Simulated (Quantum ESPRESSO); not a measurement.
# Grüneisen parameters and expansion of KI (Fm-3m)

Which modes of KI drive its thermal expansion?

Experimental results on record:
- volume expansion coefficient 113.7 1e-6/K near room temperature (given in “Descriptors for thermal expansion in solids”, 2017, arXiv:1701.03966)

Calculated with Quantum ESPRESSO 7.5; DFT LDA, scalar-relativistic, plane waves, GBRV ultrasoft pseudopotentials.

### Step 1. Starting point

Symmetry: Fm-3m, No. 225, cubic system. The conventional cell has a = 7.066 Å, b = 7.066 Å, c = 7.066 Å, α = 90.00°, β = 90.00°, γ = 90.00°. Nearest to K lie 6 I at 3.53 Å. Nearest to I lie 6 K at 3.53 Å. Farther neighbours and most contacts between anions are not listed.

Coordinates:

```cif
data_structure
_symmetry_space_group_name_H-M 'Fm-3m'
_symmetry_Int_Tables_number 225
_cell_length_a 7.0655
_cell_length_b 7.0655
_cell_length_c 7.0655
_cell_angle_alpha 90.000
_cell_angle_beta 90.000
_cell_angle_gamma 90.000
_cell_volume 352.73
loop_
_atom_site_label
_atom_site_type_symbol
_atom_site_symmetry_multiplicity
_atom_site_Wyckoff_symbol
_atom_site_fract_x
_atom_site_fract_y
_atom_site_fract_z
_atom_site_occupancy
K1 K 4 a 0.00000 0.00000 0.00000 1
I1 I 4 b 0.50000 0.00000 0.00000 1
```

### Step 2. Probe on a coarse mesh

Before spending time, one coarse run tells the gap and the pressure of the starting cell.

probe.in

```
&control
   calculation = 'scf'
   prefix = 'x'
   outdir = './tmp'
   pseudo_dir = './pseudo'
   tprnfor = .true.
   tstress = .true.
   verbosity = 'high'
/
&system
   ibrav = 0
   nat = 2
   ntyp = 2
   ecutwfc = 40.0
   ecutrho = 240.0
   occupations = 'smearing'
   smearing = 'gaussian'
   degauss = 0.01
/
&electrons
   conv_thr = 1.0d-07
   mixing_beta = 0.7
   electron_maxstep = 100
/
ATOMIC_SPECIES
 K      39.0983  K.upf
 I     126.9045  I.upf
CELL_PARAMETERS angstrom
     0.000000000    3.532775000    3.532775000
     3.532775000    0.000000000    3.532775000
     3.532775000    3.532775000    0.000000000
ATOMIC_POSITIONS crystal
 K      0.000000000   0.000000000   0.000000000
 I      0.500000000   0.500000000   0.500000000
K_POINTS automatic
 4 4 4 0 0 0
```

Command:

```
OMP_NUM_THREADS=1 mpirun -n 4 pw.x -nk 4 -in probe.in > probe.out
```

Log:

```text
Program PWSCF v.7.5

     This program is part of the open-source Quantum ESPRESSO suite
     for quantum simulation of materials; please cite
         "P. Giannozzi et al., J. Phys.:Condens. Matter 21 395502 (2009);
         "P. Giannozzi et al., J. Phys.:Condens. Matter 29 465901 (2017);
         "P. Giannozzi et al., J. Chem. Phys. 152 154105 (2020);
     in publications or presentations arising from this work. More details at

     Message from routine setup:
     using ibrav=0 with symmetry is DISCOURAGED, use correct ibrav instead

     G-vector sticks info
     --------------------
     sticks:   dense  smooth     PW     G-vecs:    dense   smooth      PW
     Sum        1483     967    295                37461    20179    3215

     Using Slab Decomposition

     bravais-lattice index     =            0
     lattice parameter (alat)  =       9.4413  a.u.
     unit-cell volume          =     595.0789 (a.u.)^3
     number of atoms/cell      =            2
     number of atomic types    =            2
     number of electrons       =        16.00
     number of Kohn-Sham states=           12
     kinetic-energy cutoff     =      40.0000  Ry
     charge density cutoff     =     240.0000  Ry
     scf convergence threshold =      1.0E-07
     mixing beta               =       0.7000
     number of iterations used =            8  plain     mixing
     Exchange-correlation= SLA  PZ   NOGX NOGC
                           (   1   1   0   0   0   0   0)

     celldm(1)=   9.441258  celldm(2)=   0.000000  celldm(3)=   0.000000
     celldm(4)=   0.000000  celldm(5)=   0.000000  celldm(6)=   0.000000

     crystal axes: (cart. coord. in units of alat)
               a(1) = (   0.000000   0.707107   0.707107 )
               a(2) = (   0.707107   0.000000   0.707107 )
               a(3) = (   0.707107   0.707107   0.000000 )

     reciprocal axes: (cart. coord. in units 2 pi/alat)
               b(1) = ( -0.707107  0.707107  0.707107 )
               b(2) = (  0.707107 -0.707107  0.707107 )
               b(3) = (  0.707107  0.707107 -0.707107 )

     PseudoPot. # 1 for K  read from file:
     ./pseudo/K.upf
     Pseudo is Ultrasoft + core correction, Zval =  9.0
     Using radial grid of  841 points,  6 beta functions with:
                l(1) =   0
                l(2) =   0
                l(3) =   1
                l(4) =   1
                l(5) =   2
                l(6) =   2
     Q(r) pseudized with  6 coefficients,  rinner =    1.500   1.500   1.500
                                                       1.500   1.500

     PseudoPot. # 2 for I  read from file:
     ./pseudo/I.upf
     Pseudo is Ultrasoft + core correction, Zval =  7.0
     Using radial grid of  893 points,  6 beta functions with:
                l(1) =   0
                l(2) =   0
                l(3) =   1
                l(4) =   1
                l(5) =   2
                l(6) =   2
     Q(r) pseudized with  8 coefficients,  rinner =    1.500   1.500   1.500
                                                       1.500   1.500

     atomic species   valence    mass     pseudopotential
     K                 9.00    39.09830     K ( 1.00)
     I                 7.00   126.90450     I ( 1.00)

     48 Sym. Ops., with inversion, found

                                    s                        frac. trans.

      isym =  1     identity

 cryst.   s( 1) = (     1          0          0      )
                  (     0          1          0      )
                  (     0          0          1      )

 cart.    s( 1) = (  1.0000000 -0.0000000  0.0000000 )
                  ( -0.0000000  1.0000000  0.0000000 )
                  ( -0.0000000  0.0000000  1.0000000 )

      isym =  2     180 deg rotation - cart. axis [0,0,1]

 cryst.   s( 2) = (     0          1         -1      )
                  (     1          0         -1      )
                  (     0          0         -1      )

 cart.    s( 2) = ( -1.0000000  0.0000000  0.0000000 )
                  (  0.0000000 -1.0000000  0.0000000 )
                  (  0.0000000 -0.0000000  1.0000000 )

      isym =  3     180 deg rotation - cart. axis [0,1,0]

 cryst.   s( 3) = (     0         -1          1      )
                  (     0         -1          0      )
                  (     1         -1          0      )

 cart.    s( 3) = ( -1.0000000 -0.0000000 -0.0000000 )
                  (  0.0000000  1.0000000 -0.0000000 )
                  (  0.0000000  0.0000000 -1.0000000 )

      isym =  4     180 deg rotation - cart. axis [1,0,0]

 cryst.   s( 4) = (    -1          0          0      )
                  (    -1          0          1      )
                  (    -1          1          0      )

 cart.    s( 4) = (  1.0000000  0.0000000 -0.0000000 )
                  ( -0.0000000 -1.0000000 -0.0000000 )
                  ( -0.0000000 -0.0000000 -1.0000000 )

      isym =  5     180 deg rotation - cart. axis [1,1,0]

 cryst.   s( 5) = (    -1          0          1      )
[...]
cart.    s( 5) = ( -0.0000000  1.0000000 -0.0000000 )
[...]
isym =  6     180 deg rotation - cart. axis [1,-1,0]

 cryst.   s( 6) = (     0         -1          0      )
[...]
cart.    s( 6) = (  0.0000000 -1.0000000 -0.0000000 )
[...]
isym =  7      90 deg rotation - cart. axis [0,0,-1]

 cryst.   s( 7) = (     0          1          0      )
[...]
cart.    s( 7) = (  0.0000000  1.0000000  0.0000000 )
[...]
isym =  8      90 deg rotation - cart. axis [0,0,1]

 cryst.   s( 8) = (     1          0         -1      )
[...]
cart.    s( 8) = ( -0.0000000 -1.0000000  0.0000000 )
[...]
isym =  9     180 deg rotation - cart. axis [1,0,1]

 cryst.   s( 9) = (    -1          1          0      )
[...]
cart.    s( 9) = (  0.0000000  0.0000000  1.0000000 )
[...]
isym = 10     180 deg rotation - cart. axis [-1,0,1]

 cryst.   s(10) = (     0          0         -1      )
[...]
cart.    s(10) = ( -0.0000000  0.0000000 -1.0000000 )
[...]
isym = 11      90 deg rotation - cart. axis [0,1,0]

 cryst.   s(11) = (     0          0          1      )
[...]
cart.    s(11) = ( -0.0000000 -0.0000000  1.0000000 )
[...]
isym = 12      90 deg rotation - cart. axis [0,-1,0]

 cryst.   s(12) = (     1         -1          0      )
[...]
---- Real-time Memory Report at c_bands before calling an iterative solver
            94 MiB given to the printing process from OS
            61 MiB allocation reported by mallinfo(arena+hblkhd)
------------------
     ethr =  3.18E-08,  avg # of iterations =  5.1

     total energy              =    -121.87131851 Ry
     estimated scf accuracy    <       0.00000246 Ry

     iteration #  7     ecut=    40.00 Ry     beta= 0.70
     Davidson diagonalization with overlap

---- Real-time Memory Report at c_bands before calling an iterative solver
            94 MiB given to the printing process from OS
            62 MiB allocation reported by mallinfo(arena+hblkhd)
------------------
     ethr =  1.53E-08,  avg # of iterations =  2.5

     End of self-consistent calculation

          k = 0.0000 0.0000 0.0000 (  2637 PWs)   bands (ev):

   -27.1071 -10.7846 -10.7846 -10.7846  -9.5343   1.0825   1.0825   1.0825
     4.6834   7.3803   7.3803   8.1442

     occupation numbers
     1.0000   1.0000   1.0000   1.0000   1.0000   1.0000   1.0000   1.0000
     0.0000   0.0000   0.0000   0.0000

          k = 0.1768 0.1768-0.1768 (  2548 PWs)   bands (ev):

   -27.1059 -10.8775 -10.7847 -10.7847  -9.3761   0.2751   0.8975   0.8975
     5.8243   7.4233   7.9958   7.9960

     occupation numbers
     1.0000   1.0000   1.0000   1.0000   1.0000   1.0000   1.0000   1.0000
     0.0000   0.0000   0.0000   0.0000

          k =-0.3536-0.3536 0.3536 (  2512 PWs)   bands (ev):

   -27.1048 -10.9558 -10.7854 -10.7854  -9.2308  -0.3029   0.7304   0.7304
     6.3278   8.5293   9.0544   9.0544

     occupation numbers
     1.0000   1.0000   1.0000   1.0000   1.0000   1.0000   1.0000   1.0000
     0.0000   0.0000   0.0000   0.0000

          k = 0.3536 0.0000 0.0000 (  2557 PWs)   bands (ev):

   -27.1056 -10.8520 -10.7935 -10.7935  -9.3911   0.2547   0.8687   0.8687
     6.0581   6.3771   8.7771   8.7773

     occupation numbers
     1.0000   1.0000   1.0000   1.0000   1.0000   1.0000   1.0000   1.0000
     0.0000   0.0000   0.0000   0.0000

          k =-0.1768-0.5303 0.5303 (  2530 PWs)   bands (ev):

   -27.1044 -10.8885 -10.8038 -10.7944  -9.3075   0.0023   0.5154   0.7162
     6.5007   7.5221   8.1728   9.1871

     occupation numbers
     1.0000   1.0000   1.0000   1.0000   1.0000   1.0000   1.0000   1.0000
     0.0000   0.0000   0.0000   0.0000

          k = 0.0000-0.3536 0.3536 (  2548 PWs)   bands (ev):

   -27.1048 -10.9042 -10.8056 -10.7861  -9.2920   0.0023   0.5593   0.7412
     6.9540   7.3819   8.0745   8.6053

     occupation numbers
     1.0000   1.0000   1.0000   1.0000   1.0000   1.0000   1.0000   1.0000
     0.0000   0.0000   0.0000   0.0000

          k =-0.7071 0.0000 0.0000 (  2498 PWs)   bands (ev):

   -27.1041 -10.8323 -10.8024 -10.8024  -9.3911   0.0458   0.7032   0.7032
     5.7787   6.5589   9.0501   9.5758

     occupation numbers
     1.0000   1.0000   1.0000   1.0000   1.0000   1.0000   1.0000   1.0000
     0.0000   0.0000   0.0000   0.0000

          k =-0.7071 0.3536 0.0000 (  2520 PWs)   bands (ev):

   -27.1041 -10.8434 -10.8176 -10.8176  -9.3227   0.3243   0.3243   0.4528
     7.3210   7.3211   7.4708   8.9982

     occupation numbers
     1.0000   1.0000   1.0000   1.0000   1.0000   1.0000   1.0000   1.0000
     0.0000   0.0000   0.0000   0.0000

     the Fermi energy is     3.5481 ev

!    total energy              =    -121.87131924 Ry
     estimated scf accuracy    <       0.00000002 Ry
     smearing contrib. (-TS)   =      -0.00000000 Ry
     internal energy E=F+TS    =    -121.87131924 Ry

     The total energy is F=E-TS. E is the sum of the following terms:
     one-electron contribution =     -29.80331165 Ry
     hartree contribution      =      19.21237603 Ry
     xc contribution           =     -56.35670801 Ry
     ewald contribution        =     -54.92367561 Ry

     convergence has been achieved in   7 iterations

     Forces acting on atoms (cartesian axes, Ry/au):

     atom    1 type  1   force =     0.00000000   -0.00000000   -0.00000000
     atom    2 type  2   force =    -0.00000000    0.00000000   -0.00000000
     The non-local contrib.  to forces
     atom    1 type  1   force =     0.00000000   -0.00000000    0.00000000
     atom    2 type  2   force =     0.00000000    0.00000000    0.00000000
     The ionic contribution  to forces
     atom    1 type  1   force =     0.00000000    0.00000000    0.00000000
     atom    2 type  2   force =     0.00000000   -0.00000000    0.00000000
     The local contribution  to forces
     atom    1 type  1   force =     0.00000000    0.00000000    0.00000000
     atom    2 type  2   force =    -0.00000000   -0.00000000   -0.00000000
     The core correction contribution to forces
     atom    1 type  1   force =     0.00000000    0.00000000   -0.00000000
     atom    2 type  2   force =    -0.00000000    0.00000000   -0.00000000
     The Hubbard contrib.    to forces
     atom    1 type  1   force =     0.00000000    0.00000000    0.00000000
     atom    2 type  2   force =     0.00000000    0.00000000    0.00000000
     The SCF correction term to forces
     atom    1 type  1   force =    -0.00000000   -0.00000000   -0.00000000
     atom    2 type  2   force =     0.00000000   -0.00000000   -0.00000000

     Total force =     0.000000     Total SCF correction =     0.000000

     Computing stress (Cartesian axis) and pressure

          total   stress  (Ry/bohr**3)                   (kbar)     P=      -17.88
  -0.00012156   0.00000000   0.00000000          -17.88        0.00        0.00
   0.00000000  -0.00012156   0.00000000            0.00      -17.88        0.00
   0.00000000   0.00000000  -0.00012156            0.00        0.00      -17.88

     kinetic stress (kbar)   4072.48      0.00      0.00
                                0.00   4072.48      0.00
                                0.00      0.00   4072.48

     local   stress (kbar)  -3490.72     -0.00      0.00
                               -0.00  -3490.72     -0.00
                                0.00     -0.00  -3490.72

     nonloc. stress (kbar)   3691.23      0.00      0.00
                                0.00   3691.23     -0.00
                                0.00     -0.00   3691.23

     hartree stress (kbar)   1583.12      0.00      0.00
                                0.00   1583.12      0.00
                                0.00      0.00   1583.12

     exc-cor stress (kbar)   9349.10      0.00      0.00
                                0.00   9349.10      0.00
                                0.00      0.00   9349.10

     corecor stress (kbar) -10697.33     -0.00      0.00
                               -0.00 -10697.33     -0.00
                                0.00     -0.00 -10697.33

     ewald   stress (kbar)  -4525.76      0.00     -0.00
                                0.00  -4525.76      0.00
                               -0.00      0.00  -4525.76

     hubbard stress (kbar)      0.00      0.00      0.00
                                0.00      0.00      0.00
                                0.00      0.00      0.00

     DFT-D   stress (kbar)      0.00      0.00      0.00
[...]
XDM     stress (kbar)      0.00      0.00      0.00
[...]
dft-nl  stress (kbar)      0.00      0.00      0.00
                                0.00      0.00      0.00
                                0.00      0.00      0.00

     TS-vdW  stress (kbar)      0.00      0.00      0.00
                                0.00      0.00      0.00
                                0.00      0.00      0.00

     MDB     stress (kbar)      0.00      0.00      0.00
                                0.00      0.00      0.00
                                0.00      0.00      0.00

     3D-RISM stress (kbar)      0.00      0.00      0.00
                                0.00      0.00      0.00
                                0.00      0.00      0.00

     Writing all to output data dir ./tmp/x.save/ :
     XML data file, charge density, pseudopotentials, collected wavefunctions

   JOB DONE.
```

Wall time 5.1 s (4 MPI ranks of Intel Xeon Platinum 8259CL at 2.50GHz (Skylake/Cascade Lake), shared host); 20 s of CPU time.

A gap read on the k-mesh alone can miss the band edges.

Numbers from this step:

```yaml
volume_per_atom: 44.09 Å³
pressure: -1.788 GPa
gap_on_the_k_mesh: 3.601 eV
```

The start is under -1.8 GPa at this level and looks like an insulator or semiconductor on this mesh.

[end of part 1 of 8]

[Logs are printed without paths, hosts, clocks, repeated set-up lines and the standing remarks that a program may print on its own settings, such as how far it seeks lower states.]

[Hosts, paths, dates, database ids (printed as entryN), source tags and the programs' standing remarks are cut or masked in the printed files.]

[A step with changed settings may run another functional than the one named; its input shows which.]

[Pressures of single members of a volume series are the stress at the run's cutoff; with an incomplete basis they can lie off −dE/dV of the same runs, and they are not shown converged.]
